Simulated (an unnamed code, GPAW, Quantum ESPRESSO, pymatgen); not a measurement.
## Which functional reproduces the cell of TiSb2?

A determination of TiSb2 (doi:10.1021/ic070284p, 2007; from the Crystallography Open Database) has the symmetry I4/mcm by its coordinates and, in the standard setting, a = 6.6600 Å, c = 5.8180 Å, at 293 K. Of 1 other database entry left by a screen for date, conditions and known doubts (one for each paper, copies merged, outliers from papers on other subjects dropped), 1 agrees within 0.3 % on the edges; its volume differs by -0.4 %. The calculations give a static lattice, without the thermal and zero-point expansion that the measured cell holds, so a cell somewhat smaller than measured can be the better one. How near does each level of theory come, and at what cost?

Program: the unnamed code. Level of theory: plane-wave DFT, scalar-relativistic, without spin-orbit coupling; levels PBEsol, LDA, r2SCAN, r2SCAN+rVV10 and PBEsol-D3(BJ), program as each step says. Results are calculated unless marked as measured.

This is a report of a sequence of runs, with most program output left out.

**1. Set-up**

The structure is tetragonal, space group I4/mcm (No. 140). The conventional cell has a = 6.660 Å, b = 6.660 Å, c = 5.818 Å, α = 90.00°, β = 90.00°, γ = 90.00°. Ti has 2 Ti at 2.91 Å and 8 Sb at 2.92 Å nearest. Nearest to Sb lie 1 Sb at 2.85 Å and 4 Ti at 2.92 Å. Farther neighbours are not listed.

As a file:

```cif
data_structure
_symmetry_space_group_name_H-M 'P 1'
_symmetry_Int_Tables_number 1
_cell_length_a 5.5353
_cell_length_b 5.5353
_cell_length_c 5.5353
_cell_angle_alpha 106.033
_cell_angle_beta 106.033
_cell_angle_gamma 116.592
_cell_volume 129.03
loop_
_atom_site_label
_atom_site_type_symbol
_atom_site_fract_x
_atom_site_fract_y
_atom_site_fract_z
_atom_site_occupancy
Ti1 Ti 0.25000 0.25000 0.00000 1
Ti2 Ti 0.75000 0.75000 0.00000 1
Sb3 Sb 0.65156 0.15156 0.80312 1
Sb4 Sb 0.15156 0.34844 0.50000 1
Sb5 Sb 0.34844 0.84844 0.19688 1
Sb6 Sb 0.84844 0.65156 0.50000 1
```

**2. PBEsol, the base run**

The work starts with PBEsol at the base settings of this series. The cutoff is 420 eV.

Contents of input.yaml:

```yaml
crystal:
  lattice:
    - [-3.33, 3.33, 2.909]
    - [3.33, -3.33, 2.909]
    - [3.33, 3.33, -2.909]
  atoms:
    - { symbol: Ti, position: [0.25, 0.25, 0.0] }
    - { symbol: Ti, position: [0.75, 0.75, 0.0] }
    - { symbol: Sb, position: [0.65156, 0.15156, 0.80312] }
    - { symbol: Sb, position: [0.15156, 0.34844, 0.5] }
    - { symbol: Sb, position: [0.34844, 0.84844, 0.19688] }
    - { symbol: Sb, position: [0.84844, 0.65156, 0.5] }
kpoints:
  mp_grid: { grid: [8, 8, 8] }
scf:
  occupations: { method: fermi_dirac, width: 0.05 }
hamiltonian:
  xc: pbesol
  pseudopotentials: { kind: paw, paw: { folder: soft_1 }, xc_functional: pbe }
relax:
  f_tol: 0.01
  max_steps: 60
  cell: { stress_tol: 0.02 }
output:
  forces: true
  stress: true
  write_density: true
  write_potential: true
  elf: true
  volumetric_format: npy
```

On the command line:

```console
$ dft run input.yaml --threads 4 --pin off --max-ram 10240MiB --backend cpu --events-out ev --progress --plain --runs-dir out
```

It took 38 s on 4 threads of Arm Neoverse V1, shared host; peak memory 0.67 GiB.

The PAW files were generated with PBE; the program regenerates their frozen core and local potential for this functional.

Relaxation path:

```tsv
step	energy less that of the first step (eV)	largest force component (eV/Å)	pressure (GPa)	volume (Å³)
1	0.0000	0.1199	-2.23	129.03
2	0.0087	0.1631	3.04	122.12
3	-0.0325	0.0102	-0.26	126.12
4	-0.0330	0.0090	0.01	125.74
5	-0.0331	0.0050	-0.01	125.77
6*	-0.0325	0.0051	-0.01	125.77
```

Relaxation steps marked * repeat the geometry before them on a plane-wave basis chosen anew for their cell, so energy and pressure can jump there. Relaxation step 2 was tried and not accepted.

The run keeps the 16 symmetry operations that it works with, so distortions that break them were not tested.

```tsv
conventional cell, symmetrised	before	after	change
a (Å)	6.660	6.636	-0.4 %
b (Å)	6.660	6.636	-0.4 %
c (Å)	5.818	5.712	-1.8 %
volume (Å³/atom)	21.51	20.96	-2.5 %
```

The atoms that moved most (Å, as changes of fractional coordinates times the final cell):

```tsv
atom	dx	dy	dz	length
Sb3	0.010	0.010	0.000	0.014
Sb6	0.010	-0.010	0.000	0.014
Sb5	-0.010	-0.010	0.000	0.014
Sb4	-0.010	0.010	0.000	0.014
```

Final coordinates:

```
Ti Sb
1.0
    -3.31796    3.31796    2.85607
     3.31796   -3.31796    2.85607
     3.31796    3.31796   -2.85607
Ti Sb
2 4
Cartesian
  0.0000 0.0000 1.4280
  0.0000 0.0000 4.2841
  1.0156 4.3336 0.0000
  2.3023 1.0156 0.0000
  2.3023 -1.0156 2.8561
  1.0156 2.3023 2.8561
```

Conventional cell: a = 6.6359 Å (-0.36 %), c = 5.7121 Å (-1.82 %); volume 20.961 Å³ an atom.

PBEsol: volume error -2.5 %.

Valence density in the ab plane of the conventional cell at fractional z = 0.000, with atoms of Sb within 0.2 Å of it. It is the smooth field of the valence electrons, not physical close to the nuclei.

Ten steps, logarithmic in the rise over the least value, from '_' (0 e/Å³) to '@' (14 e/Å³), each cell a mean:
```
................::::==++++--::......
......__________..--**%%%%**--......
....::....______..==##@@@@##--....__
::::----::..____..--**%%%%**--..__..
::++####++::..__..::==++++--..____..
--##@@@@##--..__....::::::..______..
--##@@@@##--::............________..
--++####++::............________....
::------::::................::::::::
::..........__..........::--==++==--
::..________............::==##%%##==
::________..........__..::++@@@@%%++
::______..------::..__..::++%%@@##==
..____..--**##**--..____..::++++==--
..__..::++%%@@%%++::______..::::::::
......::++%%@@%%++::________........
......::==**##**==::..__________....
........::--==--::::::::::..........
```
Columns run along a (6.6 Å), rows up along b (6.6 Å), edges of the conventional cell, whose origin can differ from the input's. Atoms in or near the plane, at fractional coordinates: Sb at (0.15, 0.65), Sb at (0.35, 0.15), Sb at (0.85, 0.35), Sb at (0.65, 0.85).

ELF in the ab plane of the conventional cell at fractional z = 0.000, with atoms of Sb within 0.2 Å of it. It is the smooth field of the valence electrons, not physical close to the nuclei.

Values, 10 rows by 16 columns, each cell a mean:
```
0.36 0.38 0.39 0.37 0.32 0.31 0.41 0.55 0.48 0.30 0.20 0.25 0.45 0.60 0.46 0.35
0.53 0.58 0.51 0.41 0.26 0.14 0.18 0.38 0.35 0.14 0.05 0.08 0.32 0.49 0.43 0.39
0.45 0.30 0.18 0.24 0.36 0.36 0.27 0.39 0.50 0.39 0.28 0.31 0.36 0.29 0.23 0.38
0.36 0.14 0.05 0.09 0.33 0.53 0.46 0.37 0.49 0.56 0.51 0.39 0.23 0.13 0.21 0.40
0.55 0.38 0.28 0.33 0.49 0.58 0.44 0.35 0.35 0.36 0.40 0.43 0.39 0.36 0.44 0.59
0.56 0.47 0.33 0.31 0.35 0.39 0.39 0.37 0.35 0.40 0.57 0.53 0.32 0.20 0.24 0.41
0.41 0.26 0.13 0.20 0.36 0.47 0.56 0.57 0.44 0.38 0.50 0.41 0.16 0.05 0.08 0.27
0.47 0.29 0.32 0.37 0.29 0.19 0.23 0.40 0.45 0.27 0.25 0.35 0.34 0.28 0.33 0.46
0.41 0.40 0.55 0.43 0.16 0.05 0.08 0.27 0.42 0.30 0.14 0.17 0.33 0.47 0.56 0.53
0.35 0.38 0.54 0.55 0.39 0.28 0.32 0.48 0.61 0.50 0.38 0.37 0.42 0.42 0.37 0.36
```
Columns run along a (6.6 Å), rows up along b (6.6 Å), edges of the conventional cell, whose origin can differ from the input's. Atoms in or near the plane, at fractional coordinates: Sb at (0.15, 0.65), Sb at (0.35, 0.15), Sb at (0.85, 0.35), Sb at (0.65, 0.85).

**3. LDA**

The local density approximation comes next; it usually gives cells that are too small.

input.yaml, as its differences from that of step 2:

```diff
@@ -17,3 +17,3 @@
 hamiltonian:
-  xc: pbesol
+  xc: lda
   pseudopotentials: { kind: paw, paw: { folder: soft_1 }, xc_functional: pbe }
@@ -26,5 +26 @@
   stress: true
-  write_density: true
-  write_potential: true
-  elf: true
-  volumetric_format: npy
```

Elapsed: 35 s, on 4 threads; peak memory 0.64 GiB.

Conventional cell: a = 6.5793 Å (-1.21 %), c = 5.6707 Å (-2.53 %); volume 20.456 Å³ an atom.

LDA: volume error -4.9 %, against -2.5 % for PBEsol; the edges move by 0.85 % at most.

**4. r2SCAN**

The meta-GGA r2SCAN adds the kinetic-energy density and is more flexible than a GGA; it wants a higher cutoff. The cutoff is 500 eV.

input.yaml, as its differences from that of step 3:

```diff
@@ -17,4 +17,4 @@
 hamiltonian:
-  xc: lda
-  pseudopotentials: { kind: paw, paw: { folder: soft_1 }, xc_functional: pbe }
+  xc: r2scan
+  pseudopotentials: { kind: paw, paw: { folder: soft_1 } }
 relax:
```

Run time: 64 s. Hardware: 4 threads; peak memory 1.1 GiB.

The PAW files were generated with PBE; the program regenerates their frozen core for this functional.

Conventional cell: a = 6.6960 Å (+0.54 %), c = 5.8067 Å (-0.19 %); volume 21.696 Å³ an atom.

r2SCAN: volume error +0.9 %, against -2.5 % for PBEsol; the edges move by 1.66 % at most.

**5. r2SCAN+rVV10**

Semilocal functionals miss long-range dispersion, so an attractive term is added, which should shrink the cell. rVV10 is a nonlocal functional of the density, not a sum over atom pairs. The cutoff is 500 eV.

input.yaml, as its differences from that of step 4:

```diff
@@ -19,2 +19,3 @@
   pseudopotentials: { kind: paw, paw: { folder: soft_1 } }
+  dispersion: rvv10
 relax:
```

It took 80 s on 4 threads; peak memory 1.2 GiB; 5.1 min of CPU time.

Conventional cell: a = 6.6737 Å (+0.21 %), c = 5.7757 Å (-0.73 %); volume 21.437 Å³ an atom.

r2SCAN+rVV10: volume error -0.3 %, against +0.9 % for r2SCAN; the edges move by 0.53 % at most.

**6. PBEsol-D3(BJ)**

A dispersion term is added to PBEsol, to see how much it pulls the cell in.

input.yaml, as its differences from that of step 5:

```diff
@@ -17,5 +17,5 @@
 hamiltonian:
-  xc: r2scan
-  pseudopotentials: { kind: paw, paw: { folder: soft_1 } }
-  dispersion: rvv10
+  xc: pbesol
+  pseudopotentials: { kind: paw, paw: { folder: soft_1 }, xc_functional: pbe }
+  dispersion: d3bj
 relax:
```

Elapsed: 33 s, on 4 threads; peak memory 0.67 GiB.

Conventional cell: a = 6.5442 Å (-1.74 %), c = 5.6024 Å (-3.71 %); volume 19.994 Å³ an atom.

PBEsol-D3(BJ): volume error -7.0 %, against -2.5 % for PBEsol; the edges move by 1.92 % at most.

**7. All runs together**

```tsv
run	Δa (%)	Δc (%)	c/a	ΔV (%)	largest atom shift from the start (Å)	wall time
PBEsol	-0.36	-1.82	0.8608	-2.5	0.014	38 s
LDA	-1.21	-2.53	0.8619	-4.9	0.016	35 s
r2SCAN	+0.54	-0.19	0.8672	+0.9	0.003	64 s
r2SCAN+rVV10	+0.21	-0.73	0.8654	-0.3	0.004	80 s
PBEsol-D3(BJ)	-1.74	-3.71	0.8561	-7.0	0.016	33 s
```

The measured c/a is 0.8736. Shifts are changes of fractional coordinates times the final cell. The unnamed code times are on 4 threads of Arm Neoverse V1, shared host.

**8. What came out**

```json
{
 "measured volume": "21.505 Å³ an atom",
 "range over the levels shown, base settings": "-7.0 to +0.9 %",
 "a, r2SCAN+rVV10": "6.6737 Å (measured 6.6600 Å)",
 "c, r2SCAN+rVV10": "5.7757 Å (measured 5.8180 Å)"
}
```

What this shows: Among the levels shown here at base settings, nearest the measured volume is r2SCAN+rVV10 (-0.3 %) and furthest PBEsol-D3(BJ) (-7.0 %). Thermal and zero-point motion add to the measured volume, from a few tenths of a percent in stiff or open networks to a few percent in soft salts, soft metals and crystals of the lightest elements, and a static lattice lacks it, so the fair target lies somewhat below the measured value, by an amount that wasn't calculated. The other entries differ from the reference by up to 0.4 % in volume. The order among levels that lie close together is therefore not settled, and convergence was looked at for the base level at most. PBEsol adds 2.4 points of volume to LDA, and both lie below the measurement. Dispersion changes the volume by -1.2 points in r2SCAN+rVV10 and -4.5 points in PBEsol-D3(BJ). Pairwise terms ignore metallic screening; in a metal they tend to overbind, and a gain from them may be a cancelling of errors. Among the unnamed-code levels shown, wall times run from 33 s (PBEsol-D3(BJ)) to 80 s (r2SCAN+rVV10); they depend on the number of relaxation steps and on a shared host as well as on the functional. The series held 18 more runs that this account leaves out, of which 6 used unsound settings on purpose and 3 others didn't finish. A further level at base settings is among them, so «nearest», «furthest» and the ranges hold for the levels shown alone.

[Logs are printed without paths, hosts, clocks, repeated set-up lines and the standing remarks that a program may print on its own settings, such as how far it seeks lower states.]

[Hosts, paths, dates, database ids (printed as entryN), source tags and the programs' standing remarks are cut or masked in the printed files.]

[Quantum ESPRESSO's closing line is left out.]

[This study's Quantum ESPRESSO runs used version 7.5.]
